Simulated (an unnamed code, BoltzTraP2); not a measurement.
## Band extrema and thermoelectric coefficients of SrO

How do electrons and holes move in SrO? Find the band edges, their curvature and the transport coefficients against doping.

Main program and level: unnamed code; DFT LDA, scalar-relativistic, plane waves, PAW.

Most raw output is cut from this account.

## (1) The structure

The structure is hexagonal, space group P6_3/mmc (No. 194). Conventional cell: a = 3.553 Å, b = 3.553 Å, c = 6.217 Å, α = 90.00°, β = 90.00°, γ = 120.00°. Sr has 6 O at 2.57 Å nearest. Nearest to O lie 6 Sr at 2.57 Å. Farther neighbours and most contacts between anions are not listed.

## (2) A first look on a coarse mesh

A cheap first run: it tells metal from semiconductor and sets the mesh and the occupations of what follows.

File input.yaml:

```yaml
crystal:
  lattice:
    - [3.553288, 0.0, 0.0]
    - [-1.776644, 3.077238, 0.0]
    - [0.0, 0.0, 6.217304]
  atoms:
    - { symbol: Sr, position: [0.333333, 0.666667, 0.25] }
    - { symbol: Sr, position: [0.666667, 0.333333, 0.75] }
    - { symbol: O, position: [0.0, 0.0, 0.0] }
    - { symbol: O, position: [0.0, 0.0, 0.5] }
kpoints:
  mp_grid: { grid: [6, 6, 4] }
hamiltonian:
  xc: lda
scf:
  occupations: { method: gaussian, width: 0.1 }
output:
  forces: true
  stress: true
  eigenvalues: true
```

Launch:

```console
$ dft run input.yaml --threads 2 --pin off --max-ram 5120MiB --backend cpu --events-out ev --progress --plain --runs-dir out
```

It took 0.88 s on 2 threads of Arm Neoverse V2, shared host; peak memory 0.29 GiB.

A gap read on the k-mesh alone can miss the band edges.

Numbers from this step:

* free energy: -8005.2753 eV
* pressure: -5.627 GPa
* energy per atom: -2001.3188 eV
* volume per atom: 17.00 Å³
* VBM k: 0, 0, 0
* CBM k: 0, 0, 0
* gap on the ground-state mesh: 2.868 eV
* direct gap on the ground-state mesh: 2.868 eV

The cell starts stretched (-5.6 GPa), and the mesh shows a gap of 2.87 eV.

## (3) Relaxation

Gaps and masses hang on the geometry, which is therefore relaxed at this level first.

input.yaml, the sections that differ from step 2:

```yaml
kpoints:
  mp_grid: { grid: [9, 9, 4] }
scf:
  occupations: { method: gaussian, width: 0.02 }
output:
  forces: true
  stress: true
  eigenvalues: true
  write_density: true
  write_potential: true
  elf: true
  volumetric_format: npy
relax:
  adjacent_minimum: "off"
  f_tol: 0.005
  max_steps: 80
  cell: { stress_tol: 0.05 }
# crystal, hamiltonian: as in step 2
```

Elapsed: 14 s, on 2 threads; peak memory 0.34 GiB; 27 s of CPU time.

Step by step:

| step | energy less that of the first step (eV) | largest force component (eV/Å) | pressure (GPa) | volume (Å³) |
| --- | --- | --- | --- | --- |
| 1 | 0.0000 | 0.0000 | -5.63 | 67.98 |
| 2 | 0.0035 | 0.0000 | 8.30 | 59.64 |
| 3 | -0.0849 | 0.0000 | -0.61 | 64.23 |
| 4 | -0.0791 | 0.0000 | 0.45 | 63.76 |
| 5 | -0.0884 | 0.0000 | -0.01 | 63.91 |
| 6 | -0.0884 | 0.0000 | 0.00 | 63.91 |
| 7* | -0.0786 | 0.0000 | -0.26 | 63.91 |
| 8 | -0.0793 | 0.0000 | -0.01 | 63.75 |
| 9* | -0.0787 | 0.0000 | -0.02 | 63.75 |

Relaxation steps marked * repeat the geometry before them on a plane-wave basis chosen anew for their cell, so energy and pressure can jump there. Relaxation steps 2, 4 were tried and not accepted.

The run keeps the 24 symmetry operations that it works with, so distortions that break them were not tested.

| conventional cell, symmetrised | before | after | change |
| --- | --- | --- | --- |
| a (Å) | 3.553 | 3.478 | -2.1 % |
| b (Å) | 3.553 | 3.478 | -2.1 % |
| c (Å) | 6.217 | 6.086 | -2.1 % |
| volume (Å³/atom) | 17.00 | 15.94 | -6.2 % |

Numbers from this step:

- free energy: -8005.3541 eV
- pressure: -0.01532 GPa
- energy per atom: -2001.3385 eV
- volume per atom: 15.94 Å³
- CBM k: 0, 0.4444, 0
- gap on the ground-state mesh: 2.970 eV
- direct gap on the ground-state mesh: 3.222 eV

Valence density in the ac plane at fractional y = 1.000, with atoms of O within 0.2 Å of it. It is the smooth field of the valence electrons, not physical close to the nuclei.

Ten even steps from '_' (0.1 e/Å³) to '@' (7.3 e/Å³), each cell a mean:
```
%%**--..______________..--##
==--..__________________..--
....______________________..
____________________________
____________________________
____________________________
____________________________
____________________________
..__________________________
--::..__________________..::
##++::________________..--**
@@##--..______________..==%%
%%**--..______________..--##
==--..__________________..--
....______________________..
____________________________
____________________________
____________________________
____________________________
____________________________
..__________________________
--::..__________________..--
##++::________________..--**
@@##--..______________..==%%
```
Columns run along a (3.5 Å), rows up along c (6.1 Å). Atoms in or near the plane, at fractional coordinates: O at (0.00, 0.00), O at (0.00, 0.50).

Electrostatic potential energy in the ac plane at fractional y = 1.000, with atoms of O within 0.2 Å of it. With pseudopotentials it is smooth inside the atoms' cores, unlike the true potential.

Ten even steps from '0' (-32 eV) to '9' (13 eV), each cell a mean:
```
00499999999830
23799999999963
78999988899998
99998877889999
99998777778999
99998776778999
99998777778999
99998877789999
89999888899999
35899999999974
01499999999830
00389999999720
00399999999830
23799999999963
78999988899998
99998877889999
99998777788999
99998776778999
99998777778999
99998877789999
89999888889999
34799999999974
01499999999830
00389999999720
```
Columns run along a (3.5 Å; values clipped at the 3rd and 97th percentile), rows up along c (6.1 Å). Atoms in or near the plane, at fractional coordinates: O at (0.00, 0.00), O at (0.00, 0.50).

ELF in the ac plane at fractional y = 1.000, with atoms of O within 0.2 Å of it. It is the smooth field of the valence electrons, not physical close to the nuclei.

Values, 24 rows by 14 columns, each cell a mean:
```
0.52 0.68 0.81 0.76 0.52 0.22 0.07 0.04 0.08 0.27 0.60 0.79 0.80 0.65
0.78 0.81 0.80 0.65 0.33 0.12 0.06 0.06 0.07 0.14 0.42 0.71 0.81 0.80
0.80 0.78 0.68 0.41 0.15 0.09 0.13 0.16 0.12 0.09 0.20 0.49 0.71 0.79
0.60 0.54 0.37 0.16 0.10 0.20 0.38 0.47 0.35 0.17 0.10 0.20 0.41 0.56
0.24 0.19 0.12 0.07 0.15 0.39 0.64 0.71 0.59 0.34 0.11 0.08 0.13 0.21
0.09 0.07 0.06 0.06 0.19 0.49 0.72 0.78 0.68 0.43 0.14 0.05 0.06 0.08
0.17 0.14 0.09 0.07 0.17 0.43 0.67 0.74 0.63 0.37 0.12 0.06 0.10 0.15
0.54 0.48 0.32 0.13 0.10 0.23 0.43 0.52 0.40 0.19 0.09 0.17 0.35 0.50
0.77 0.74 0.62 0.34 0.13 0.11 0.18 0.23 0.16 0.10 0.16 0.41 0.65 0.75
0.81 0.82 0.78 0.60 0.28 0.10 0.07 0.07 0.07 0.12 0.35 0.67 0.79 0.82
0.58 0.71 0.81 0.75 0.50 0.20 0.06 0.04 0.08 0.24 0.58 0.78 0.80 0.68
0.31 0.58 0.79 0.78 0.58 0.27 0.08 0.04 0.10 0.33 0.65 0.80 0.77 0.52
0.50 0.67 0.81 0.76 0.53 0.22 0.07 0.04 0.09 0.27 0.60 0.79 0.79 0.63
0.78 0.81 0.80 0.66 0.34 0.12 0.06 0.05 0.07 0.14 0.42 0.72 0.81 0.80
0.79 0.77 0.66 0.39 0.14 0.10 0.15 0.18 0.13 0.09 0.19 0.47 0.69 0.78
0.60 0.54 0.38 0.16 0.10 0.20 0.38 0.46 0.34 0.17 0.10 0.21 0.41 0.56
0.25 0.21 0.13 0.08 0.15 0.38 0.62 0.70 0.58 0.33 0.11 0.08 0.14 0.22
0.08 0.07 0.06 0.06 0.20 0.49 0.72 0.78 0.69 0.43 0.14 0.05 0.06 0.08
0.19 0.16 0.10 0.07 0.16 0.42 0.66 0.73 0.62 0.36 0.12 0.07 0.11 0.17
0.51 0.45 0.30 0.12 0.11 0.24 0.45 0.54 0.41 0.21 0.09 0.16 0.33 0.47
0.77 0.74 0.62 0.34 0.12 0.11 0.18 0.23 0.16 0.10 0.16 0.41 0.65 0.75
0.80 0.81 0.79 0.62 0.29 0.11 0.07 0.06 0.07 0.12 0.37 0.68 0.80 0.81
0.58 0.71 0.81 0.75 0.49 0.20 0.06 0.04 0.08 0.24 0.57 0.78 0.80 0.69
0.30 0.57 0.79 0.78 0.58 0.27 0.08 0.04 0.10 0.33 0.65 0.80 0.77 0.51
```
Columns run along a (3.5 Å), rows up along c (6.1 Å). Atoms in or near the plane, at fractional coordinates: O at (0.00, 0.00), O at (0.00, 0.50).

## (4) Tight relaxation

The runs that follow take small differences, which need a base closer to rest than an ordinary relaxation gives.

File input.yaml:

```yaml
crystal:
  lattice:
    - [3.4778505174, 0.0, 0.0]
    - [-1.7389252587, 3.0119068987, 0.0]
    - [0.0, 0.0, 6.0863165411]
  atoms:
    - { symbol: Sr, position: [0.3333333333, 0.6666666667, 0.25] }
    - { symbol: Sr, position: [0.6666666667, 0.3333333333, 0.75] }
    - { symbol: O, position: [0.0, 0.0, 0.0] }
    - { symbol: O, position: [0.0, 0.0, 0.5] }
kpoints:
  mp_grid: { grid: [9, 9, 4] }
hamiltonian:
  xc: lda
scf:
  occupations: { method: fixed }
output:
  forces: true
  stress: true
  eigenvalues: true
relax:
  adjacent_minimum: "off"
  f_tol: 0.001
  max_steps: 60
  cell: { stress_tol: 0.01 }
```

Elapsed: 5.1 s, on 2 threads; peak memory 0.33 GiB; 9.9 s of CPU time.

Little changed from the start: no atom moved by 0.005 Å and no cell edge by 0.1 %.

Numbers from this step:

* pressure: -4.79e-5 GPa

## (5) Bands over the whole zone

A mesh of 24×24×10 points at fixed density shows where the extrema lie and feeds the interpolation.

File input.yaml:

```yaml
crystal:
  lattice:
    - [3.4776753869, 0.0, 0.0]
    - [-1.7388376934, 3.0117552312, 0.0]
    - [0.0, 0.0, 6.0860107536]
  atoms:
    - { symbol: Sr, position: [0.3333333333, 0.6666666667, 0.25] }
    - { symbol: Sr, position: [0.6666666667, 0.3333333333, 0.75] }
    - { symbol: O, position: [0.0, 0.0, 0.0] }
    - { symbol: O, position: [0.0, 0.0, 0.5] }
kpoints:
  mp_grid: { grid: [9, 9, 4] }
  band_path:
    path:
      - [[0.0, 0.0, 0.0], [0.5, 0.0, 0.0], [0.33333333, 0.33333333, 0.0], [0.0, 0.0, 0.0], [0.0, 0.0, 0.5], [0.5, 0.0, 0.5], [0.33333333, 0.33333333, 0.5], [0.0, 0.0, 0.5]]
      - [[0.5, 0.0, 0.5], [0.5, 0.0, 0.0]]
      - [[0.33333333, 0.33333333, 0.5], [0.33333333, 0.33333333, 0.0]]
    npoints: 8
hamiltonian:
  xc: lda
scf:
  occupations: { method: gaussian, width: 0.01 }
  n_extra_bands: 10
output:
  eigenvalues: true
  boltztrap: { nscf_kmesh: [24, 24, 10] }
checkpoint:
  read: start.run
  write: ck
  compress: false
  write_wavefunctions: false
  write_every: 100000
```

The job ended after 13 s (2 threads; peak memory 0.48 GiB; 26 s of CPU time).

The electronic bands at the labelled points (eV, zero at the Fermi level of the run; v1 is the highest filled band, c1 the lowest empty one):

| point | v4 | v3 | v2 | v1 | c1 | c2 | c3 | c4 |
| --- | --- | --- | --- | --- | --- | --- | --- | --- |
| Γ | -2.62 | -2.38 | -2.38 | -1.49 | 1.75 | 3.53 | 3.61 | 4.79 |
| halfway | -2.75 | -2.67 | -2.30 | -1.71 | 1.96 | 3.73 | 4.89 | 5.75 |
| M | -3.05 | -2.84 | -2.02 | -1.74 | 1.45 | 4.34 | 4.62 | 6.99 |
| halfway | -3.00 | -2.88 | -2.32 | -1.94 | 2.05 | 4.03 | 5.22 | 7.07 |
| K | -3.03 | -2.95 | -2.95 | -2.15 | 3.19 | 3.19 | 6.30 | 6.60 |
| halfway | -2.95 | -2.60 | -2.27 | -1.80 | 2.05 | 3.94 | 4.83 | 5.91 |
| Γ | -2.62 | -2.38 | -2.38 | -1.49 | 1.75 | 3.53 | 3.61 | 4.79 |
| halfway | -2.60 | -2.43 | -2.43 | -2.12 | 2.34 | 3.56 | 3.90 | 5.11 |
| A | -2.53 | -2.53 | -2.53 | -2.53 | 3.31 | 3.31 | 4.63 | 4.63 |
| halfway | -2.69 | -2.69 | -2.52 | -2.52 | 2.98 | 2.98 | 4.78 | 4.78 |
| L | -2.86 | -2.86 | -2.56 | -2.56 | 2.81 | 2.81 | 5.44 | 5.44 |
| halfway | -2.77 | -2.77 | -2.28 | -2.28 | 3.12 | 3.12 | 5.52 | 5.52 |
| H | -2.69 | -2.69 | -2.12 | -2.12 | 3.58 | 3.58 | 5.38 | 5.38 |
| halfway | -2.78 | -2.78 | -2.40 | -2.40 | 2.99 | 2.99 | 4.79 | 4.79 |
| A | -2.53 | -2.53 | -2.53 | -2.53 | 3.31 | 3.31 | 4.63 | 4.63 |
| jump to L | -2.86 | -2.86 | -2.56 | -2.56 | 2.81 | 2.81 | 5.44 | 5.44 |
| halfway | -2.93 | -2.90 | -2.18 | -2.16 | 1.89 | 3.77 | 4.91 | 6.36 |
| M | -3.05 | -2.84 | -2.02 | -1.74 | 1.45 | 4.34 | 4.62 | 6.99 |
| jump to H | -2.69 | -2.69 | -2.12 | -2.12 | 3.58 | 3.58 | 5.38 | 5.38 |
| halfway | -2.96 | -2.37 | -2.37 | -2.33 | 3.36 | 3.36 | 5.96 | 5.96 |
| K | -3.03 | -2.95 | -2.95 | -2.15 | 3.19 | 3.19 | 6.30 | 6.60 |

On this path the gap is indirect, 2.94 eV, with the valence top at Γ and the conduction bottom at M. The least direct gap is 3.19 eV.

## (6) Effective masses

Central differences along 13 directions give the curvature at each extremum. Two step lengths are used, which the caption names.

input.yaml, the sections that differ from step 5:

```yaml
kpoints:
  mp_grid: { grid: [9, 9, 4] }
output:
  eigenvalues: true
  eigenstates:
    kpoints:
      - [0.0, -0.5, 0.0]
      - [0.004427914, -0.502213957, 0.0]
      - [0.0, -0.496165314, 0.0]
      - [0.0, -0.5, 0.00774895]
      - [0.003131008, -0.498853972, 0.0]
      - [0.003131008, -0.504277036, 0.0]
      - [0.003131008, -0.501565504, 0.005479335]
      - [0.003131008, -0.501565504, -0.005479335]
      [... 204 more points cut here ...]
# crystal, hamiltonian, scf, checkpoint: as in step 5
```

Elapsed: 8.3 s, on 2 threads; peak memory 0.38 GiB.

This step gave:

- gap: 2.938 eV
- least direct gap at the extrema: 3.190 eV

Principal masses from central differences at 0.008 and 0.03 1/Å; none where several bands meet, where no mass tensor could be fitted or where the gap at the point is too small for a parabola. Band extrema:

| band | point | k1 | k2 | k3 | valleys in the zone | degeneracy | E - E_VBM (eV) | direct gap there (eV) | m1 (m_e) | m2 (m_e) | m3 (m_e) | DOS mass of one valley (m_e) | conductivity mass (m_e) | non-parabolicity (1/eV) |
| --- | --- | --- | --- | --- | --- | --- | --- | --- | --- | --- | --- | --- | --- | --- |
| conduction | M | 0 | -0.5 | 0 | 3 | 1 | 2.938 | 3.19 | 0.51 | 0.537 | 1.54 | 0.75 | 0.671 | - |
| conduction | Γ | 0 | 0 | 0 | 1 | 1 | 3.239 | 3.239 | 0.319 | 0.319 | 0.366 | 0.334 | 0.333 | - |
| valence | Γ | 0 | 0 | 0 | 1 | 1 | 0 | 3.239 | 0.328 | 1.99 | 1.99 | 1.09 | 0.74 | - |
| valence | M | 0 | -0.5 | 0 | 3 | 1 | -0.2522 | 3.19 | - | - | - | - | - | - |

Cartesian directions of the cell. Directional masses, by row:

| band | point | branch from the edge | offset from the edge (eV) | m along 100 (m_e) | m along 010 (m_e) | m along 001 (m_e) | m along 110 (m_e) | m along 101 (m_e) | m along 011 (m_e) | m along 111 (m_e) |
| --- | --- | --- | --- | --- | --- | --- | --- | --- | --- | --- |
| conduction | M | 1 | 0 | 0.537 | 1.53 | 0.51 | 0.796 | 0.523 | 0.767 | 0.671 |
| conduction | Γ | 1 | 0 | 0.319 | 0.319 | 0.366 | 0.319 | 0.341 | 0.341 | 0.333 |
| valence | Γ | 1 | 0 | 1.99 | 1.99 | 0.327 | 1.99 | 0.562 | 0.562 | 0.741 |
| valence | M | 1 | 0 | 1.42 | - | 0.517 | 2.78 | 0.757 | 1.05 | 1.13 |

Band alignment, in eV, zero at the valence-band maximum:

|  | energy (eV) |
| --- | --- |
| conduction M | 2.94 |
| conduction Γ | 3.24 |
| valence Γ | 0.00 |
| valence M | -0.25 |

The refined gap is 2.938 eV, 32 meV under the value on the ground-state mesh, which misses an extremum.

[end of part 1 of 2]

[Launcher and loader lines and one remark on files are left out of these logs.]

[Logs are printed without paths, hosts, clocks, repeated set-up lines and the standing remarks that a program may print on its own settings, such as how far it seeks lower states.]

[Hosts, paths, dates, database ids (printed as entryN), source tags and the programs' standing remarks are cut or masked in the printed files.]
